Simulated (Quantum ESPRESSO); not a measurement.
# CsCl (Pm-3m): functionals and potentials for phonons, part 3 of 4

Aim: how far do the phonons of CsCl (Pm-3m) hang on the functional and the potentials?

Quantum ESPRESSO 7.5; DFT LDA, scalar-relativistic, plane waves, PseudoDojo norm-conserving pseudopotentials.

So far, mean static dielectric tensor (ions relaxed, fixed cell): step 6 (modes with the sum rule) 7.32.

## 9. Ground state, PBE, PseudoDojo NC

Level of this step: DFT PBE, scalar-relativistic, plane waves, PseudoDojo norm-conserving pseudopotentials (Quantum ESPRESSO).

Input file scf.in:

```
&CONTROL
  calculation = 'scf'
  prefix      = 'x'
  outdir      = './tmp'
  pseudo_dir  = './pseudo'
  tprnfor     = .true.
  tstress     = .true.
/
&SYSTEM
  ibrav       = 1
  celldm(1)   = 7.94286164
  nat         = 2
  ntyp        = 2
  ecutwfc     = 58.0
  occupations = 'fixed'
  nbnd        = 10
/
&ELECTRONS
  conv_thr         = 1.0d-12
  mixing_beta      = 0.7
  electron_maxstep = 100
/
ATOMIC_SPECIES
 Cs    132.9055  Cs.upf
 Cl     35.4500  Cl.upf
ATOMIC_POSITIONS crystal
 Cs     0.000000000   0.000000000   0.000000000
 Cl     0.500000000   0.500000000   0.500000000
K_POINTS automatic
 6 6 6 0 0 0
```

Launch:

```
OMP_NUM_THREADS=1 mpirun -n 4 pw.x -nk 4 -in scf.in > scf.out
```

What it wrote:

```text
[banners, grids, parts of the stress and lines that vanish by symmetry left out]
[banner, memory and clock lines left out]
Program PWSCF v.7.5

[...]
kinetic-energy cutoff     =      58.0000  Ry
     charge density cutoff     =     232.0000  Ry
     scf convergence threshold =      1.0E-12
[...]
Exchange-correlation= PBE
                           (   1   4   3   4   0   0   0)
[...]
48 Sym. Ops., with inversion, found
[...]
number of k points=    20
[...]
c_bands:  2 eigenvalues not converged
[...]
End of self-consistent calculation
[...]
highest occupied, lowest unoccupied level (ev):     2.5681    7.5828
!    total energy              =     -79.83517763 Ry
[...]
convergence has been achieved in  11 iterations
[...]
atom    1 type  1   force =     0.00000000    0.00000000    0.00000000
     atom    2 type  2   force =     0.00000000    0.00000000    0.00000000
     Total force =     0.000000     Total SCF correction =     0.000000
[...]
total   stress  (Ry/bohr**3)                   (kbar)     P=       -0.06
[...]
XML data file, charge density, pseudopotentials, collected wavefunctions
```

Elapsed: 7.1 s, on 4 MPI ranks of Intel Xeon at 2.70GHz, shared host; 27 s of CPU time.

Read from the output:

```
pressure : -0.006000 GPa
```

## 10. Zone-centre response, PBE, PseudoDojo NC

It starts from a fresh copy of the ground state of step 9.

Input file ph.in:

```
phonons
&INPUTPH
  prefix = 'x'
  outdir = './tmp'
  fildyn = 'g.dyn'
  tr2_ph = 1.0d-18
  epsil  = .true.
/
0.000000000000 0.000000000000 0.000000000000
```

Launch:

```
OMP_NUM_THREADS=1 mpirun -n 4 ph.x -nk 4 -in ph.in > ph.out
```

What it wrote:

```text
[banners, grids, parts of the stress and lines that vanish by symmetry left out]
[banner, memory and clock lines left out]
Program PHONON v.7.5

[...]
Exchange-correlation= PBE
                           (   1   4   3   4   0   0   0)
[...]
kinetic-energy cut-off    =      58.0000  Ry
     charge density cut-off    =     232.0000  Ry
     convergence threshold     =      1.0E-18
[...]
Exchange-correlation= PBE
                           (   1   4   3   4   0   0   0)
[...]
q = (   0.0000000   0.0000000   0.0000000 )
     49 Sym.Ops. (with q -> -q+G )
     G cutoff =  370.7509  (  29855 G-vectors)     FFT grid: ( 40, 40, 40)
     number of k points=    20
[...]
Mode symmetry, O_h (m-3m)  point group:
[...]
Dielectric constant
[...]
End of electric fields calculation
          Dielectric constant in cartesian axis
          (       2.746327206       0.000000000       0.000000000 )
[...]
Ey  (        0.00000        1.32023        0.00000 )
      Ez  (        0.00000        0.00000        1.32023 )
           atom    2  Cl    Mean Z*:       -1.32284
      Ex  (       -1.32284        0.00000        0.00000 )
      Ey  (        0.00000       -1.32284        0.00000 )
      Ez  (        0.00000        0.00000       -1.32284 )
          Effective charges Sum: Mean:       -0.00261
[...]
Effective charges (d Force / dE) in cartesian axis with asr applied:
           atom    1  Cs    Mean Z*:        1.32153
[...]
atom    2  Cl    Mean Z*:       -1.32153
[...]
q = (    0.000000000   0.000000000   0.000000000 )
[...]
freq (    1) =      -0.119971 [THz] =      -4.001785 [cm-1]
     freq (    2) =      -0.119971 [THz] =      -4.001785 [cm-1]
     freq (    3) =      -0.119971 [THz] =      -4.001785 [cm-1]
     freq (    4) =       2.220961 [THz] =      74.083273 [cm-1]
     freq (    5) =       2.220961 [THz] =      74.083273 [cm-1]
     freq (    6) =       2.220961 [THz] =      74.083273 [cm-1]
[...]
Mode symmetry, O_h (m-3m)  point group:
     freq (   1-   3) =         -4.0  [cm-1]   --> T_1u G_15  G_4- I
     freq (   4-   6) =         74.1  [cm-1]   --> T_1u G_15  G_4- I
```

Run time: 85 s. Hardware: 4 MPI ranks.

Numbers from this step:

```yaml
miss_of_the_charge_sum_rule: 0.002610 e
largest_acoustic_frequency_at_the_zone_centre_before_the_sum_rule: -4 cm⁻¹
highest_optical_zone_centre_mode_no_lo_to_term: 74.08 cm⁻¹
lowest_optical_zone_centre_mode: 74.08 cm⁻¹
mean_high_frequency_dielectric_constant: 2.746
largest_born_charge_in_size_third_of_the_trace: 1.323 e
```

Born charge (rows field, columns displacement), before the sum rule (e), principal values of the symmetric part by kind of site:

| atom | atoms with these values | low | middle | high | mean |
| --- | --- | --- | --- | --- | --- |
| Cs1 | 1 | 1.32 | 1.32 | 1.32 | 1.32 |
| Cl2 | 1 | -1.32 | -1.32 | -1.32 | -1.32 |

In full for Cs1:

```
1.32 0.00 0.00
0.00 1.32 0.00
0.00 0.00 1.32
```

The acoustic modes at Γ come out as far as 4.0 cm⁻¹ from zero, where they should vanish, a small numerical error; the Born charges miss their sum rule by 0.0026 e, which is good.

## 11. Modes with the sum rule, PBE, PseudoDojo NC

Input file dynmat.in:

```
&INPUT
  fildyn = 'g.dyn'
  asr    = 'simple'
  fileig = 'dynmat.eig'
  lperm  = .true.
/
```

Launch:

```
dynmat.x -in dynmat.in > dynmat.out
```

What it wrote:

```text
[banners, grids, parts of the stress and lines that vanish by symmetry left out]
[banner, memory and clock lines left out]
Program DYNMAT v.7.5

     Reading Dynamical Matrix from file g.dyn
     ...Force constants read
     ...epsilon and Z* read
     A direction for q was not specified:TO-LO splitting will be absent

     Polarizability (A^3 units)
     multiply by 0.632068 for Clausius-Mossotti correction
        10.319298    0.000000    0.000000
         0.000000   10.319298    0.000000
[...]
IR activities are in (D/A)^2/amu units

# mode   [cm-1]    [THz]      IR
    1     -0.00   -0.0000    0.0000
    2      0.00    0.0000    0.0000
    3      0.00    0.0000    0.0000
    4     74.28    2.2267    1.4398
    5     74.28    2.2267    1.4398
    6     74.28    2.2267    1.4398

Electronic dielectric permittivity tensor (relative, adimensional)
[...]
... with zone-center polar mode contributions
[...]
-0.000000   10.242215   -0.000000
        -0.000000   -0.000000   10.242215
```

Run time: 0.69 s. Hardware: 1 thread.

This step gave:

```
highest optical zone-centre mode (no LO-TO term) : 74.28 cm⁻¹
lowest optical zone-centre mode                  : 74.28 cm⁻¹
mean static dielectric constant                  : 10.24
```

Unit eigenvectors of the mass-weighted matrix after the sum rule; no LO-TO term. The modes at Γ (shares of kinetic energy by element, %):

| mode | frequency (cm⁻¹) | symmetry | Cs % | Cl % |
| --- | --- | --- | --- | --- |
| 1 | 0.0 | acoustic | 79 | 21 |
| 2 | 0.0 | acoustic | 79 | 21 |
| 3 | 0.0 | acoustic | 79 | 21 |
| 4 | 74.3 | T1u | 21 | 79 |
| 5 | 74.3 | T1u | 21 | 79 |
| 6 | 74.3 | T1u | 21 | 79 |

With PBE and PseudoDojo NC the highest optical mode lies at 74 cm⁻¹, -33.3 % from the first level, in a cell 18.9 % larger.

## 12. Check by a frozen phonon, PBE, PseudoDojo NC

The atoms are moved along one mode, by 0.015 Å at most in any Cartesian component, and the restoring forces give its frequency without the response code: a check of the response kernel of this functional.

Input file frozen.in:

```
&CONTROL
  calculation = 'scf'
  prefix      = 'x'
  outdir      = './tmp'
  pseudo_dir  = './pseudo'
  tprnfor     = .true.
/
&SYSTEM
  ibrav       = 1
  celldm(1)   = 7.94286164
  nat         = 2
  ntyp        = 2
  ecutwfc     = 58.0
  occupations = 'fixed'
  nbnd        = 10
/
&ELECTRONS
  conv_thr         = 1.0d-11
  mixing_beta      = 0.7
  electron_maxstep = 100
/
ATOMIC_SPECIES
 Cs    132.9055  Cs.upf
 Cl     35.4500  Cl.upf
ATOMIC_POSITIONS crystal
 Cs     0.000000000   0.000000000  -0.000951942
 Cl     0.500000000   0.500000000   0.503568725
K_POINTS automatic
 6 6 6 0 0 0
```

Launch:

```
OMP_NUM_THREADS=1 mpirun -n 4 pw.x -nk 4 -in frozen.in > frozen.out
```

What it wrote:

```text
[banners, grids, parts of the stress and lines that vanish by symmetry left out]
[banner, memory and clock lines left out]
Program PWSCF v.7.5

     G-vector sticks info

     bravais-lattice index     =            1
     lattice parameter (alat)  =       7.9429  a.u.
     unit-cell volume          =     501.1076 (a.u.)^3
     number of atoms/cell      =            2
     number of atomic types    =            2
     number of electrons       =        16.00
     number of Kohn-Sham states=           10
     kinetic-energy cutoff     =      58.0000  Ry
     charge density cutoff     =     232.0000  Ry
     scf convergence threshold =      1.0E-11
     mixing beta               =       0.7000
     number of iterations used =            8  plain     mixing
     Exchange-correlation= PBE
                           (   1   4   3   4   0   0   0)

     celldm(1)=   7.942862  celldm(2)=   0.000000  celldm(3)=   0.000000
     celldm(4)=   0.000000  celldm(5)=   0.000000  celldm(6)=   0.000000

     crystal axes: (cart. coord. in units of alat)
               a(1) = (   1.000000   0.000000   0.000000 )
               a(2) = (   0.000000   1.000000   0.000000 )
               a(3) = (   0.000000   0.000000   1.000000 )

     reciprocal axes: (cart. coord. in units 2 pi/alat)
               b(1) = (  1.000000  0.000000  0.000000 )
               b(2) = (  0.000000  1.000000  0.000000 )
               b(3) = (  0.000000  0.000000  1.000000 )

     PseudoPot. # 1 for Cs read from file:
     ./pseudo/Cs.upf
     Pseudo is Norm-conserving + core correction, Zval =  9.0
     Using radial grid of 2414 points,  8 beta functions with:
                l(1) =   0
                l(2) =   0
                l(3) =   1
                l(4) =   1
                l(5) =   2
                l(6) =   2
                l(7) =   3
                l(8) =   3

     PseudoPot. # 2 for Cl read from file:
     ./pseudo/Cl.upf
     Pseudo is Norm-conserving + core correction, Zval =  7.0
     Using radial grid of 1028 points,  6 beta functions with:
                l(1) =   0
                l(2) =   0
                l(3) =   1
                l(4) =   1
                l(5) =   2
                l(6) =   2

     atomic species   valence    mass     pseudopotential
     Cs                9.00   132.90550     Cs( 1.00)
     Cl                7.00    35.45000     Cl( 1.00)

      8 Sym. Ops. (no inversion) found

   Cartesian axes

     site n.     atom                  positions (alat units)
         1        Cs     tau(   1) = (   0.0000000   0.0000000  -0.0009519  )
         2        Cl     tau(   2) = (   0.5000000   0.5000000   0.5035687  )

     number of k points=    40
                       cart. coord. in units 2pi/alat
        k(    1) = (   0.0000000   0.0000000   0.0000000), wk =   0.0092593
        k(    2) = (   0.0000000   0.0000000   0.1666667), wk =   0.0185185
        k(    3) = (   0.0000000   0.0000000   0.3333333), wk =   0.0185185
        [... further k-points left out ...]

     Dense  grid:    29855 G-vectors     FFT dimensions: (  40,  40,  40)

     Initial potential from superposition of free atoms

     starting charge      15.9618, renormalised to      16.0000
     Starting wfcs are    9 randomized atomic wfcs +    1 random wfcs

     per-process dynamical memory:    27.5 Mb

     Self-consistent Calculation

     iteration #  1     ecut=    58.00 Ry     beta= 0.70
     Davidson diagonalization with overlap
     ethr =  1.00E-02,  avg # of iterations =  4.7

     Threshold (ethr) on eigenvalues was too large:
     Diagonalizing with lowered threshold

     Davidson diagonalization with overlap
     ethr =  5.35E-04,  avg # of iterations =  1.9

     total energy              =     -79.80236750 Ry
     estimated scf accuracy    <       0.08506324 Ry

     iteration #  2     ecut=    58.00 Ry     beta= 0.70
     Davidson diagonalization with overlap
     ethr =  5.32E-04,  avg # of iterations =  2.6

     total energy              =     -79.82895191 Ry
     estimated scf accuracy    <       0.03125007 Ry

     iteration #  3     ecut=    58.00 Ry     beta= 0.70
     Davidson diagonalization with overlap
     ethr =  1.95E-04,  avg # of iterations =  2.0

     total energy              =     -79.83500049 Ry
     estimated scf accuracy    <       0.00038282 Ry

     iteration #  4     ecut=    58.00 Ry     beta= 0.70
     Davidson diagonalization with overlap
     c_bands:  2 eigenvalues not converged
     ethr =  2.39E-06,  avg # of iterations =  8.8

     total energy              =     -79.83515115 Ry
     estimated scf accuracy    <       0.00003514 Ry

     iteration #  5     ecut=    58.00 Ry     beta= 0.70
     Davidson diagonalization with overlap
     ethr =  2.20E-07,  avg # of iterations =  4.7

     total energy              =     -79.83516880 Ry
     estimated scf accuracy    <       0.00000069 Ry

     iteration #  6     ecut=    58.00 Ry     beta= 0.70
     Davidson diagonalization with overlap
     ethr =  4.33E-09,  avg # of iterations =  6.0

     total energy              =     -79.83517004 Ry
     estimated scf accuracy    <       0.00000022 Ry

     iteration #  7     ecut=    58.00 Ry     beta= 0.70
     Davidson diagonalization with overlap
     ethr =  1.36E-09,  avg # of iterations =  2.3

     total energy              =     -79.83517012 Ry
     estimated scf accuracy    <          8.8E-09 Ry

     iteration #  8     ecut=    58.00 Ry     beta= 0.70
     Davidson diagonalization with overlap
     ethr =  5.48E-11,  avg # of iterations =  4.5

     total energy              =     -79.83517013 Ry
     estimated scf accuracy    <          4.8E-10 Ry

     iteration #  9     ecut=    58.00 Ry     beta= 0.70
     Davidson diagonalization with overlap
     ethr =  3.01E-12,  avg # of iterations =  4.5

     End of self-consistent calculation

          k = 0.0000 0.0000 0.0000 (  3743 PWs)   bands (ev):

   -16.8898  -9.5339  -3.4115  -3.4115  -3.4115   2.5678   2.5680   2.5680
     7.5828   8.0171

          k = 0.0000 0.0000 0.1667 (  3771 PWs)   bands (ev):

   -16.8740  -9.5395  -3.5421  -3.3838  -3.3838   2.2574   2.5238   2.5238
     8.1668   8.6066

     [... levels at further k-points left out ...]

     highest occupied, lowest unoccupied level (ev):     2.5680    7.5828

!    total energy              =     -79.83517013 Ry
     estimated scf accuracy    <          3.2E-12 Ry

     The total energy is the sum of the following terms:
     one-electron contribution =      -8.46063244 Ry
     hartree contribution      =      10.61633921 Ry
     xc contribution           =     -22.83244844 Ry
     ewald contribution        =     -59.15842846 Ry

     convergence has been achieved in   9 iterations

     Forces acting on atoms (cartesian axes, Ry/au):

     atom    1 type  1   force =     0.00000000    0.00000000    0.00041808
     atom    2 type  2   force =     0.00000000    0.00000000   -0.00041808

     Total force =     0.000591     Total SCF correction =     0.000000

     XML data file, charge density, pseudopotentials, collected wavefunctions
```

Run time: 12 s. Hardware: 4 MPI ranks; 45 s of CPU time.

Numbers from this step:

| Property | Result |
| --- | --- |
| frequency from the forces | 74.1 cm⁻¹ |
| frequency from linear response | 74.3 cm⁻¹ |

The forces give 74.1 cm⁻¹ against 74.3 cm⁻¹ from linear response after the sum rule.

## 13. Modes along a direction of q (0 0 1)

Input file dynmat.in:

```
&INPUT
  fildyn = 'g.dyn'
  asr    = 'simple'
  fileig = 'dynmat.eig'
  q(1)   = 0.0
  q(2)   = 0.0
  q(3)   = 1.0
/
```

Launch:

```
dynmat.x -in dynmat.in > dynmat.out
```

What it wrote:

```text
[banner, memory and clock lines left out]
Program DYNMAT v.7.5

     Reading Dynamical Matrix from file g.dyn
     ...Force constants read
     ...epsilon and Z* read

     Polarizability (A^3 units)
     multiply by 0.632068 for Clausius-Mossotti correction
        10.319298    0.000000    0.000000
         0.000000   10.319298    0.000000
         0.000000    0.000000   10.319298

     IR activities are in (D/A)^2/amu units

# mode   [cm-1]    [THz]      IR
    1     -0.00   -0.0000    0.0000
    2      0.00    0.0000    0.0000
    3      0.00    0.0000    0.0000
    4     74.28    2.2267    1.4398
    5     74.28    2.2267    1.4398
    6    143.44    4.3002    1.4398
```

Wall time 0.77 s (1 thread).

Read from the output:

* highest mode moved by the LO-TO term: 143.4 cm⁻¹

Zone-centre frequencies as printed; negative means imaginary. Modes:

| mode | frequency (cm⁻¹) |
| --- | --- |
| 1 | 0 |
| 2 | 0 |
| 3 | 0 |
| 4 | 74.28 |
| 5 | 74.28 |
| 6 | 143.4 |

The field moves one mode, from 74 to 143 cm⁻¹; the others stay.

## 14. Relaxation, PBEsol, PseudoDojo NC

The potential files change with the level, under the same file names as before.

This step: DFT PBEsol, scalar-relativistic, plane waves, PseudoDojo norm-conserving pseudopotentials (Quantum ESPRESSO 7.5).

Input file relax.in:

```
&CONTROL
  calculation   = 'vc-relax'
  prefix        = 'x'
  outdir        = './tmp'
  pseudo_dir    = './pseudo'
  tprnfor       = .true.
  tstress       = .true.
  forc_conv_thr = 2.0d-05
  etot_conv_thr = 1.0d-07
  nstep         = 40
/
&SYSTEM
  ibrav       = 1
  celldm(1)   = 7.49805512
  nat         = 2
  ntyp        = 2
  ecutwfc     = 70
  occupations = 'fixed'
  nbnd        = 10
/
&ELECTRONS
  conv_thr         = 1.0d-11
  mixing_beta      = 0.7
  electron_maxstep = 100
/
&IONS
/
&CELL
  press_conv_thr = 0.2
/
ATOMIC_SPECIES
 Cs    132.9055  Cs.upf
 Cl     35.4500  Cl.upf
ATOMIC_POSITIONS crystal
 Cs     0.000000000   0.000000000   0.000000000
 Cl     0.500000000   0.500000000   0.500000000
K_POINTS automatic
 6 6 6 0 0 0
```

Launch:

```
OMP_NUM_THREADS=1 mpirun -n 4 pw.x -nk 4 -in relax.in > relax.out
```

What it wrote:

```text
[banners, grids, parts of the stress and lines that vanish by symmetry left out]
[banner, memory and clock lines left out]
Program PWSCF v.7.5

[...]
kinetic-energy cutoff     =      70.0000  Ry
     charge density cutoff     =     280.0000  Ry
     scf convergence threshold =      1.0E-11
[...]
energy convergence thresh.=      1.0E-07
     force convergence thresh. =      2.0E-05
     press convergence thresh. =      2.0E-01
     Exchange-correlation= PBESOL
                           (   1   4  10   8   0   0   0)
[...]
48 Sym. Ops., with inversion, found
[...]
number of k points=    20
[...]
End of self-consistent calculation
[...]
highest occupied, lowest unoccupied level (ev):     4.0214    9.1338
!    total energy              =     -79.74567515 Ry
[...]
convergence has been achieved in   9 iterations
[...]
press convergence thresh. =      2.0E-01
     Exchange-correlation= PBESOL
                           (   1   4  10   8   0   0   0)
[...]
48 Sym. Ops., with inversion, found
[...]
number of k points=    20
[...]
c_bands:  1 eigenvalues not converged
     c_bands:  1 eigenvalues not converged
     c_bands:  1 eigenvalues not converged
     c_bands:  2 eigenvalues not converged
[...]
End of self-consistent calculation
[...]
highest occupied, lowest unoccupied level (ev):     3.3182    8.5477
!    total energy              =     -79.74733981 Ry
[...]
convergence has been achieved in  12 iterations
[...]
atom    1 type  1   force =     0.00000000    0.00000000    0.00000000
     atom    2 type  2   force =     0.00000000    0.00000000    0.00000000
     Total force =     0.000000     Total SCF correction =     0.000000
[...]
total   stress  (Ry/bohr**3)                   (kbar)     P=        0.01
[...]
XML data file, charge density, pseudopotentials, collected wavefunctions
```

Elapsed: 45 s, on 4 MPI ranks.

Step by step:

| step | energy less that of the first step (eV) | largest force (eV/Å) | pressure (GPa) | volume (Å³) |
| --- | --- | --- | --- | --- |
| 1 | 0.0000 | 0.0000 | 1.65 | 62.47 |
| 2 | -0.0051 | 0.0000 | 1.43 | 62.99 |
| 3 | -0.0098 | 0.0000 | 1.19 | 63.58 |
| 4 | -0.0155 | 0.0000 | 0.87 | 64.46 |
| 5 | -0.0208 | 0.0000 | 0.42 | 65.79 |
| 6 | -0.0226 | 0.0000 | 0.03 | 67.08 |
| 7 | -0.0226 | 0.0000 | 0.00 | 67.20 |
| 8 | -0.0226 | 0.0000 | 0.00 | 67.20 |
| 9 | -0.0226 | 0.0000 | 0.00 | 67.20 |

| conventional cell, symmetrised | before | after | change |
| --- | --- | --- | --- |
| a (Å) | 3.968 | 4.066 | +2.5 % |
| b (Å) | 3.968 | 4.066 | +2.5 % |
| c (Å) | 3.968 | 4.066 | +2.5 % |
| volume (Å³/atom) | 31.23 | 33.60 | +7.6 % |

Final coordinates:

```cif
data_structure
_symmetry_space_group_name_H-M 'P 1'
_symmetry_Int_Tables_number 1
_cell_length_a 4.0657
_cell_length_b 4.0657
_cell_length_c 4.0657
_cell_angle_alpha 90.000
_cell_angle_beta 90.000
_cell_angle_gamma 90.000
_cell_volume 67.20
loop_
_atom_site_label
_atom_site_type_symbol
_atom_site_fract_x
_atom_site_fract_y
_atom_site_fract_z
_atom_site_occupancy
Cs1 Cs 0.00000 0.00000 0.00000 1
Cl2 Cl 0.50000 0.50000 0.50000 1
```

Read from the output:

```
volume per atom   : 33.60 Å³
pressure          : 0.001 GPa
gap on the k-mesh : 5.230 eV
```

The volume changes by +7.6 % from the cell with which this run began.

(Part 3 of 4 ends here.)

[Host names and launcher messages were left out of these logs when they were recorded.]

[Logs are printed without paths, hosts, clocks, repeated set-up lines and the standing remarks that a program may print on its own settings, such as how far it seeks lower states.]

[Hosts, paths, dates, database ids (printed as entryN), source tags and the programs' standing remarks are cut or masked in the printed files.]
